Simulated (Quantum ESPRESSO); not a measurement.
# GdAlCu4: parallel moments in the primitive cell

Does GdAlCu4 keep a moment from a parallel start?

Program: Quantum ESPRESSO 7.5. Level of theory: PBE with U = 4.8 eV on Gd f (atomic projectors); plane waves with SSSP 1.3 efficiency PBE potentials, no spin-orbit coupling. Results are calculated unless marked as measured.

Report form: the programs' logs are mostly left out.

### 1. The structure

It takes space group P-6m2 (No. 187, hexagonal). Conventional cell: a = 5.143 Å, b = 5.143 Å, c = 4.017 Å, α = 90.00°, β = 90.00°, γ = 120.00°. Nearest to Gd lie 15 Cu at 2.97 to 3.26 Å and 3 Al at 2.97 Å. Al has 9 Cu at 2.50 to 2.97 Å and 3 Gd at 2.97 Å nearest. Nearest to Cu lie 6 Cu at 2.49 Å and 3 Gd at 2.97 Å and 3 Al at 2.97 Å. Nearest to Cu lie 6 Cu at 2.49 to 2.59 Å and 2 Al at 2.50 Å and 4 Gd at 3.26 Å. Farther neighbours are not listed.

Coordinates:

```cif
data_structure
_symmetry_space_group_name_H-M 'P-6m2'
_symmetry_Int_Tables_number 187
_cell_length_a 5.1427
_cell_length_b 5.1427
_cell_length_c 4.0167
_cell_angle_alpha 90.000
_cell_angle_beta 90.000
_cell_angle_gamma 120.000
_cell_volume 92.00
loop_
_atom_site_label
_atom_site_type_symbol
_atom_site_symmetry_multiplicity
_atom_site_Wyckoff_symbol
_atom_site_fract_x
_atom_site_fract_y
_atom_site_fract_z
_atom_site_occupancy
Gd1 Gd 1 a 0.00000 0.00000 0.00000 1
Al1 Al 1 e 0.66667 0.33333 0.00000 1
Cu1 Cu 1 c 0.33333 0.66667 0.00000 1
Cu2 Cu 3 k 0.49897 0.50103 0.50000 1
```

The cell comes from Materials Project 2023-11-01, a database of computed structures, and need not be the stable phase.

The settings of this session are cheaper than careful work needs (see the inputs), so it shows what such settings give, not the properties of the crystal.

### 2. Run 1, typed as ferro +

The signs are those of the starting moments on the seeded atoms, the atoms that are given a moment.

File pw.in:

```
&CONTROL
  calculation = 'scf'
  prefix = 'pwscf'
  outdir = './tmp'
  pseudo_dir = './pseudo'
  disk_io = 'nowf'
/
&SYSTEM
  ibrav = 0
  nat = 6
  ntyp = 3
  ecutwfc = 50
  ecutrho = 396
  nbnd = 47
  occupations = 'smearing'
  smearing = 'fd'
  degauss = 0.00734986
  nspin = 2
  starting_magnetization(1) = 0.3889
  starting_magnetization(2) = 0
  starting_magnetization(3) = 0
/
&ELECTRONS
  conv_thr = 1.2d-08
  electron_maxstep = 150
  mixing_beta = 0.3
/
ATOMIC_SPECIES
Gd    157.2500 Gd.paw.z_18.atompaw.wentzcovitch.v1.2.upf
Al     26.9815 Al.pbe-n-kjpaw_psl.1.0.0.UPF
Cu     63.5460 Cu.paw.z_11.ld1.psl.v1.0.0-low.upf
CELL_PARAMETERS bohr
   9.7182887283    0.0000000000    0.0000000000
  -4.8591443642    8.4162849199    0.0000000000
   0.0000000000    0.0000000000    7.5905444665
ATOMIC_POSITIONS crystal
Gd      0.3333333300    0.6666666700    0.0000000000
Al      0.0000000000    0.0000000000    0.0000000000
Cu      0.6666666700    0.3333333300    0.0000000000
Cu      0.8323067500    0.1676932500    0.5000000000
Cu      0.8323067500    0.6646135100    0.5000000000
Cu      0.3353864900    0.1676932500    0.5000000000
K_POINTS automatic
4 4 4 0 0 0
HUBBARD {atomic}
U Gd-4f 4.8000
```

Command:

```sh
$ OMP_NUM_THREADS=1 mpirun -n 2 pw.x -nk 2 -in pw.in > pw.out
```

It took 97 s on 2 MPI ranks of Arm Neoverse V2, shared host; peak memory 1 GiB; 3.2 min of CPU time.

Spin moment in the atom's sphere by atom:

```tsv
atom	spin moment in the atom's sphere (μB)
Gd1	7.10
Al2	0.00
Cu3	0.00
Cu4	0.00
Cu5	0.00
Cu6	0.00
```

This step gave:

```yaml
smearing_term_ts: 0.1021 eV
magnetization: 7.332 μB
absolute_magnetization: 7.405 μB
final_state: ferromagnetic
```

Spin density in the ab plane at fractional z = 0.000, with atoms of Gd and Al and Cu within 0.2 Å of it.

Ten even steps from '_' (-0.01 × 1e0 e/Å³) to '@' (9.26 × 1e0 e/Å³), each cell a mean:
```
____________________________
____________________________
________..--::______________
______::##%%==______________
______++@@##::______________
______--==::________________
____________________________
____________________________
____________________________
____________________________
____________________________
____________________________
____________________________
```
Columns run along a (5.1 Å), rows up along b (5.1 Å). Atoms in or near the plane, at fractional coordinates: Gd at (0.33, 0.67), Al at (0.00, 0.00), Cu at (0.67, 0.33).

Valence density in the ab plane at fractional z = 0.000, with atoms of Gd and Al and Cu within 0.2 Å of it. It is the smooth field of the valence electrons, not physical close to the nuclei.

Values in e/Å³, 13 rows by 14 columns, each cell a mean:
```
 0  0  0  0  0  0  0  0  0  0  0  0  0  0
 0  0  0  0  1  1  1  1  0  0  0  0  0  0
 0  0  0  1  3  5  4  2  0  0  0  0  0  0
 0  0  1  4  9 11  6  2  0  0  0  0  0  0
 0  0  2  7 12 10  4  1  0  0  0  0  0  0
 0  1  2  6  7  4  1  0  0  0  0  0  0  0
 0  0  1  2  2  1  0  0  0  1  2  1  0  0
 0  0  0  0  0  0  0  0  2 10 10  2  0  0
 0  0  0  0  0  0  0  1 10 24 11  1  0  0
 0  0  0  0  0  0  0  2  8  9  2  0  0  0
 0  0  0  0  0  0  0  1  1  1  0  0  0  0
 0  0  0  0  0  0  0  0  0  0  0  0  0  0
 0  0  0  0  0  0  0  0  0  0  0  0  0  0
```
Columns run along a (5.1 Å), rows up along b (5.1 Å). Atoms in or near the plane, at fractional coordinates: Gd at (0.33, 0.67), Al at (0.00, 0.00), Cu at (0.67, 0.33).

### 3. Run 2, typed as no spin polarisation

Edit pw.in of step 2 so:

```diff
@@ -13,3 +13,3 @@
   ecutrho = 396
-  nbnd = 47
+  nbnd = 43
   occupations = 'smearing'
@@ -17,6 +17,2 @@
   degauss = 0.00734986
-  nspin = 2
-  starting_magnetization(1) = 0.3889
-  starting_magnetization(2) = 0
-  starting_magnetization(3) = 0
 /
```

Wall time 2.8 min (2 MPI ranks); peak memory 0.95 GiB; 5.7 min of CPU time.

Read from the output:

```
smearing term TS : 0.9204 eV
final state      : non-magnetic (no spin polarisation)
```

### 4. An input with a fault

As a test, an input with a fault in it is run.

Edit pw.in of step 3 so:

```diff
@@ -13,3 +13,3 @@
   ecutrho = 396
-  nbnd = 43
+  nbnd = 47
   occupations = 'smearing'
@@ -17,2 +17,6 @@
   degauss = 0.00734986
+  nspin = 2
+  starting_magnetization(1) = 0.3889
+  starting_magnetization(2) = 0
+  starting_magnetization(3) = 0
 /
@@ -20,3 +24,3 @@
   conv_thr = 1.2d-08
-  electron_maxstep = 150
+  electron_maxstep = 75
   mixing_beta = 0.3
@@ -27,6 +31,6 @@
 Cu     63.5460 Cu.paw.z_11.ld1.psl.v1.0.0-low.upf
-CELL_PARAMETERS bohr
-   9.7182887283    0.0000000000    0.0000000000
-  -4.8591443642    8.4162849199    0.0000000000
-   0.0000000000    0.0000000000    7.5905444665
+CELL_PARAMETERS angstrom
+   5.1426969240    0.0000000000    0.0000000000
+  -2.5713484620    4.4537061801    0.0000000000
+   0.0000000000    0.0000000000    4.0167431500
 ATOMIC_POSITIONS crystal
@@ -41,2 +45,2 @@
 HUBBARD {atomic}
-U Gd-4f 4.8000
+U Gd-4f -4.0000
```

The job ended after 0.75 s (2 MPI ranks; peak memory 0.07 GiB).

The input was rejected at the start.

The program's message: “card_hubbard (2): Unknown case for lda_plus_u_kind...”

The fault put into the input: a negative U.

### 5. The states side by side

An order is kept where moments of 0.15 μB or more survive with the typed signs; meshes match where a doubled cell samples the same k points as the first cell.

Orders:

```tsv
start	final state	typed order kept	energy over the lowest (meV a seeded atom)	largest site moment (μB)	net moment (μB a cell of the first run)	mesh matched	CPU time (s)
ferro +	ferromagnetic	yes	0	7.099	7.332	yes	194.2
no spin polarisation	non-magnetic	-	15328	0	0	yes	341.2
```

### 6. Occupations of the corrected shells in the lowest state

Occupations of the Hubbard shells:

```tsv
block	type	shell	spin	electrons	occupation numbers
1	Gd	4f	up	7.01	1.001 1.001 1.001 1.001 1.002 1.002 1.002
1	Gd	4f	down	0.0318	0.003 0.004 0.004 0.004 0.004 0.005 0.007
```

### 7. Summary of results

- state found: ferromagnetic (from ferro +)
- largest site moment: 7.10 μB
- state without moments (under the same U): 15328 meV a seeded atom higher

What this shows: Under a U the spinless run pays the Hubbard penalty of a partly filled shell, so its energy overstates what forming the moments gains. No opposed start was run, so this says nothing of the order that the crystal takes. The 4f shell is half filled, so the spin-only picture is fair. Energies are free energies at an electronic temperature of 1160 K, which lowers moments and differences where the moments are itinerant. The cutoff lies under the 55 Ry that these files are usually run at. In another run degenerate orbitals of a corrected shell are partly filled, so under the U its energy may be too high.

[Logs and program files are shortened in this print: banners, set-up blocks, solver, clock and traceback lines can be left out without a mark of their own.]

[Logs are printed without paths, hosts, clocks, repeated set-up lines and the standing remarks that a program may print on its own settings, such as how far it seeks lower states.]

[Hosts, paths, dates, database ids (printed as entryN), source tags and the programs' standing remarks are cut or masked in the printed files.]

[Where a cell is said to come from a database of computed structures, the database is the Materials Project.]
